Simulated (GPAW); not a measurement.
Records of electronic-structure calculations.

**SiC (Moissanite 3C): optical spectrum from first principles**

The structure is cubic, space group F-43m (No. 216). Conventional cell: a = 4.358 Å, b = 4.358 Å, c = 4.358 Å, α = 90.00°, β = 90.00°, γ = 90.00°. Nearest to Si lie 4 C at 1.89 Å. C has 4 Si at 1.89 Å nearest. Farther neighbours are not listed.

```
Si C
1.0
     0.00000    2.17900    2.17900
     2.17900    0.00000    2.17900
     2.17900    2.17900    0.00000
Si C
1 1
Direct
  0.00000 0.00000 0.00000
  0.75000 0.75000 0.75000
```

```
method                                                                                           : DFT, revPBE, plane-wave PAW (GPAW data sets), scalar-relativistic, RPA, optical limit (and 2 further levels or steps)
program                                                                                          : GPAW 26.7.0
settings of one run                                                                              : response mesh 16×16×16, line width 0.15 eV, local field cutoff 80 eV, cutoff 500 eV, RPA kernel
cost                                                                                             : 3 runs, 31 s in all on 1 thread of Arm Neoverse V1, shared host (the runs of this entry)
notes                                                                                            : Excitons and phonon-assisted transitions are missing; revPBE gaps are as a rule too small, which pulls the onset down and ε∞ up. Distinct maxima of Im ε, read by a parabola through the highest points, lie at 6.92 eV (20), 7.83 eV (11), 8.32 eV (13) and 11.86 eV (3.8).
electronic dielectric constant ε∞, mean over x, y and z (by symmetry where fewer were run) (RPA) : 6.60
main peak of Im epsilon, first axis                                                              : 6.92 eV
centre of weight of the strongest loss peak in the window, first axis                            : 22.7 eV
```

At this level (revPBE, RPA) SiC has ε∞ = 6.60 and n = 2.58 at 1550 nm, and Im ε peaks at 6.9 eV. On the mesh the gap is 1.35 eV and the least direct gap 4.55 eV, so on this mesh the band edges lie at different points.

[Machine, clock and banner lines and Python warnings are left out of the logs.]

[Logs are printed without paths, hosts, clocks, repeated set-up lines and the standing remarks that a program may print on its own settings, such as how far it seeks lower states.]

[Hosts, paths, dates, database ids (printed as entryN), source tags and the programs' standing remarks are cut or masked in the printed files.]
